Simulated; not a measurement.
# How Ca3TiS (model structure) absorbs and reflects light, part 2 of 2

What colour and refractive index does Ca3TiS (model structure) have at this level of theory? The cell was made here by substitution or stacking, whether or not such a phase is known. It was built so: All O replaced by S and Sn replaced by Ti in the Pm-3m structure of Ca3SnO.

DFT, PBE, plane-wave PAW, default files, scalar-relativistic, independent-particle optical response without local fields.

So far. Step 3 (Ground state and bands): There are states at the Fermi level within the smearing, so the occupations stay smeared and the carriers get a Drude term. The cell is left with a pressure of 0.0 GPa after its relaxation.

## Step 4: Spectrum

With the density converged, the vertical transitions are summed over the zone.

This step: DFT, PBE, plane-wave PAW, default files, scalar-relativistic, independent-particle optical response without local fields.

input.yaml

```yaml
crystal:
  lattice:
    - [5.402335517, 0.0, 0.0]
    - [0.0, 5.402335517, 0.0]
    - [0.0, 0.0, 5.402335517]
  atoms:
    - { symbol: Ti, position: [0.0, 0.0, 0.0] }
    - { symbol: Ca, position: [0.5, 0.5, 0.0] }
    - { symbol: Ca, position: [0.5, 0.0, 0.5] }
    - { symbol: Ca, position: [0.0, 0.5, 0.5] }
    - { symbol: S, position: [0.5, 0.5, 0.5] }
kpoints:
  mp_grid: { grid: [6, 6, 6] }
scf:
  occupations: { method: fermi_dirac, width: 0.1 }
hamiltonian:
  xc: pbe
  pseudopotentials: { kind: paw }
output:
  optics:
    e_range: [0, 30]
    de: 0.05
    sigma: 0.15
    drude_damping: 0.05
    nscf_kmesh: { grid: [6, 6, 6] }
    bands: auto
```

On the command line:

```sh
$ dft run input.yaml --threads 2 --pin off --max-ram 5120MiB --backend cpu --events-out ev --progress --plain --runs-dir out
```

Numbers of over 12 decimals in the logs are rounded to 6 here.

What it wrote:

```text
[...]
Crystal: 5 atoms, lattice volume = 157.668 Å³
Basis set: ecut = 420 eV, 3071 PW (Γ)
Bands: 29, of which v1, the nominal top of the filled ones, is band 24 counted from 1 (23 counted from 0)
Symmetry: 48 space group operations
[...]
k-points: 20 of 216
[...]
SCF iter   1: F=—  HF=-8853.560962 eV  |F-HF|=—  |Δ(HF+E_count)|=         —  Δρ=7.33e-3  dr2=7.76e-2  ethr=1.77e-3  ⟨swp⟩=10.3  Hψ=6776  notcnv=0
automatic band count: the SCF goes on with 34 bands, as 29 were too few: the levels above may hold too much charge
[...]
SCF iter   2: F=—  HF=-8853.560598 eV  |F-HF|=—  |Δ(HF+E_count)|=   3.63e-4  Δρ=4.67e-3  dr2=4.14e-2  ethr=1.62e-4  ⟨swp⟩=1.0  Hψ=840  notcnv=0
[...]
SCF iter  11: F=-8853.555186 eV  HF=-8853.555186 eV  |F-HF|=1.09e-11  |Δ(HF+E_count)|=  1.09e-11  Δρ=4.32e-8  dr2=7.19e-12  ethr=1.00e-12  ⟨swp⟩=2.5  Hψ=1644  notcnv=0
SCF 1 converged in 11 iterations: F = -8853.555186 eV  dr2 = 7.19e-12
[...]
output.optics: what the bands over the 137 summed would add to eps1, eps2 and the energy-loss function is held between a lower and an upper bound (6 Lanczos steps). eps1, eps2 and their loss function (loss_summed_bands) are given on every row as the summed bands alone make them. Along an axis, on a row where the two bounds hold the loss function to about 1 % of the greater of itself and 0.5 % of |1/eps|, its cell (loss_completed) is given, with the completed eps1 and eps2 that it is formed of (a cell that is left empty reads nan in the table and null in the record). The two bounds hold it so along every axis on all 600 rows up to 30.000 eV. [rest of the remark cut]
SCF converged after 11 iterations
Free energy (F): -8853.555186 eV
[...]
Internal energy: -8853.146522 eV  (E = F + TS)
E sigma→0 (E₀):  -8853.350854 eV
Entropy (-TS):   -0.408664 eV (-81.733 meV/atom)
Fermi energy:    6.236480 eV
[...]
--- Band table (eV; the first three rows and the last of 20) ---
  k-point 0: bands = [... 20 lower, 2.8705, 5.6327, 5.6327, 6.1555, 6.1555, 6.1555, 7.6303, 7.6303, ... 6 higher]
  k-point 1: bands = [... 20 lower, 3.1635, 5.6399, 5.7188, 6.2148, 6.2251, 6.2251, 7.4344, 7.4344, ... 6 higher]
  k-point 2: bands = [... 20 lower, 3.6882, 5.3410, 5.9079, 6.3587, 6.4070, 6.4070, 6.8893, 7.0875, ... 6 higher]
  k-point 19: bands = [... 20 lower, 4.9096, 6.1045, 6.1045, 6.1045, 6.1518, 6.1518, 6.1518, 6.7820, ... 6 higher]
```

Run time: 78 s. Hardware: 2 threads of Arm Neoverse V2, shared host; peak memory 1.6 GiB; 2.6 min of CPU time.

Numbers from this step:

```
main peak of the optical conductivity above 1 eV, first axis : 26.26 eV
Drude plasma energy, first axis                              : 1.834 eV
bands summed                                                 : 137
spectra valid up to                                          : 35.14 eV
program's estimate of the k-sum error in Im epsilon          : 0.12 %
electrons in the f-sum                                       : 34.65
```

The Im ε, any direction has structure finer than the step of the table below, so its rows give means over 1 eV, whole bins alone (the curve runs from 0.3 to 30 eV). Peaks (eV: height): 2.6: 7.37, 4.9: 5.02, 7.5: 3.17, 24.9: 2.06, 26.2: 2.87.

Im ε, any direction against photon energy; means over each step:

photon energy (eV), Im ε, any direction and a bar:
```
        1       21.0 ##############################
        2        5.7 ########
        3        5.7 ########
        4        3.8 #####
        5        4.4 ######
        6        1.7 ##
        7        2.3 ###
        8        2.3 ###
        9        1.5 ##
       10        0.9 #
       11        0.6 #
       12        0.4 
       13        0.5 #
       14        0.4 
       15        0.3 
       16        0.3 
       17        0.2 
       18        0.1 
       19        0.1 
       20        0.1 
       21        0.1 
       22        0.1 
       23        0.5 #
       24        0.5 #
       25        1.4 ##
       26        1.7 ##
       27        1.6 ##
       28        0.7 #
       29        0.4
```

The Re ε, any direction by photon energy:

```
photon energy (eV)  Re ε, any direction
                 1                -4.25
                 2               -0.756
                 3                0.135
                 4                 2.20
                 5               -0.533
                 6               -0.378
                 7                 1.41
                 8               -0.375
                 9               -0.565
                10               -0.190
                11              0.00971
                12                0.456
                13                0.551
                14                0.607
                15                0.582
                16                0.677
                17                0.765
                18                0.879
                19                 1.00
                20                 1.12
                21                 1.24
                22                 1.52
                23                 1.71
                24                 1.80
                25                0.929
                26                 2.04
                27                0.681
                28               -0.248
                29                0.229
                30                0.427
```

The refractive index n and extinction k by photon energy:

```
photon energy (eV)      n       k
                 1   3.03    3.66
                 2   1.26    1.53
                 3   1.63    1.59
                 4   1.85    1.11
                 5   1.48    1.65
                 6  0.688   0.923
                 7   1.46   0.844
                 8  0.926    1.11
                 9  0.664    1.00
                10  0.588   0.732
                11  0.577   0.568
                12  0.717   0.240
                13  0.824   0.358
                14  0.817   0.248
                15  0.787   0.193
                16  0.839   0.165
                17  0.879  0.0891
                18  0.939  0.0539
                19   1.00  0.0488
                20   1.06  0.0321
                21   1.11  0.0369
                22   1.23  0.0214
                23   1.31   0.113
                24   1.35   0.148
                25   1.21   0.733
                26   1.52   0.504
                27   1.15   0.799
                28  0.490   0.699
                29  0.574   0.318
                30  0.671   0.152
```

Values under 1 per cm are given as 1. Table of absorption coefficient, any direction by photon energy:

```
photon energy (eV)  absorption coefficient, any direction (1/cm)
                 1                                         3.7e5
                 2                                         3.1e5
                 3                                         4.8e5
                 4                                         4.5e5
                 5                                         8.4e5
                 6                                         5.6e5
                 7                                         6.0e5
                 8                                         9.0e5
                 9                                         9.1e5
                10                                         7.4e5
                11                                         6.3e5
                12                                         2.9e5
                13                                         4.7e5
                14                                         3.5e5
                15                                         2.9e5
                16                                         2.7e5
                17                                         1.5e5
                18                                         98256
                19                                         93941
                20                                         65014
                21                                         78541
                22                                         47668
                23                                         2.6e5
                24                                         3.6e5
                25                                         1.9e6
                26                                         1.3e6
                27                                         2.2e6
                28                                         2.0e6
                29                                         9.3e5
                30                                         4.6e5
```

The loss function −Im 1/ε at q → 0, any direction has structure finer than the step of the table below, so its rows give means over 1 eV, whole bins alone (the curve runs from 0.3 to 30 eV). Peaks (eV: height): 6.1: 0.786, 11.3: 2.12, 13.3: 1.17, 28.3: 2.76.

Table of loss function −Im 1/ε at q → 0, any direction by energy loss; means over each step:

```
energy loss (eV)  loss function −Im 1/ε at q → 0, any direction
               1                                         0.0494
               2                                          0.164
               3                                          0.178
               4                                          0.243
               5                                          0.221
               6                                          0.548
               7                                          0.372
               8                                          0.449
               9                                          0.639
              10                                           1.11
              11                                           1.69
              12                                           1.23
              13                                          0.964
              14                                          0.848
              15                                          0.715
              16                                          0.469
              17                                          0.256
              18                                          0.129
              19                                         0.0864
              20                                         0.0581
              21                                         0.0468
              22                                         0.0445
              23                                          0.178
              24                                          0.124
              25                                          0.359
              26                                          0.318
              27                                          0.579
              28                                           1.61
              29                                           1.77
```

At chosen wavelengths:

```
wavelength (nm)     n      k  R (%)    1/α
           1550  3.32  3.767   59.6  33 nm
           1064  2.33  3.482   59.9  24 nm
            633  1.21  1.684   37.3  30 nm
            532  2.00  1.255   24.3  34 nm
            450  1.87  1.843   35.7  19 nm
            405  1.68  1.561   30.1  21 nm
            193  1.02  0.733   11.7  21 nm
```

A polished face would reflect 26 % of daylight and look violet (CIE x = 0.307, y = 0.287 under D65).

## Step 5: Outcome

```
gap on the path                                              : 0 eV
main peak of the optical conductivity above 1 eV, first axis : 26.3 eV
Drude plasma energy, first axis                              : 1.83 eV
```

What this shows: At this level (PBE, independent particles) Ca3TiS is a metal with a Drude plasma energy of 1.8 eV; it reflects 23 % at 550 nm. The cell grew by 12.8 % in volume. Along x the bare Drude plasma energy is 1.8 eV; Re ε first rises through zero at 2.05 eV, higher, since interband strength adds to the carriers'. Im ε is 3.8 there, so the loss peak at that energy is weak. A polished face would reflect 26 % of daylight and look violet (CIE x = 0.307, y = 0.287 under D65). In the base run ε includes the program's bounded estimate of what the bands above those summed add. The carriers' damping of 0.05 eV is typed, not computed; at 0.8 eV the carriers give 1 % of Im ε along the first axis; the rest comes from the sum over bands, which at low energy also holds close bands and the noise of the mesh. The run has no spin polarisation; magnetic order or correlation, untested here, could change the spectrum. The cell grew by 13 % in the relaxation, which can come from the guessed start or, where layers or molecules are weakly bound, from the missing dispersion term; a larger cell lowers ε. The Fermi-Dirac width of 0.1 eV acts as an electron temperature of 1200 K in the carriers' term.

[Logs are printed without paths, hosts, clocks, repeated set-up lines and the standing remarks that a program may print on its own settings, such as how far it seeks lower states.]

[Hosts, paths, dates, database ids (printed as entryN), source tags and the programs' standing remarks are cut or masked in the printed files.]
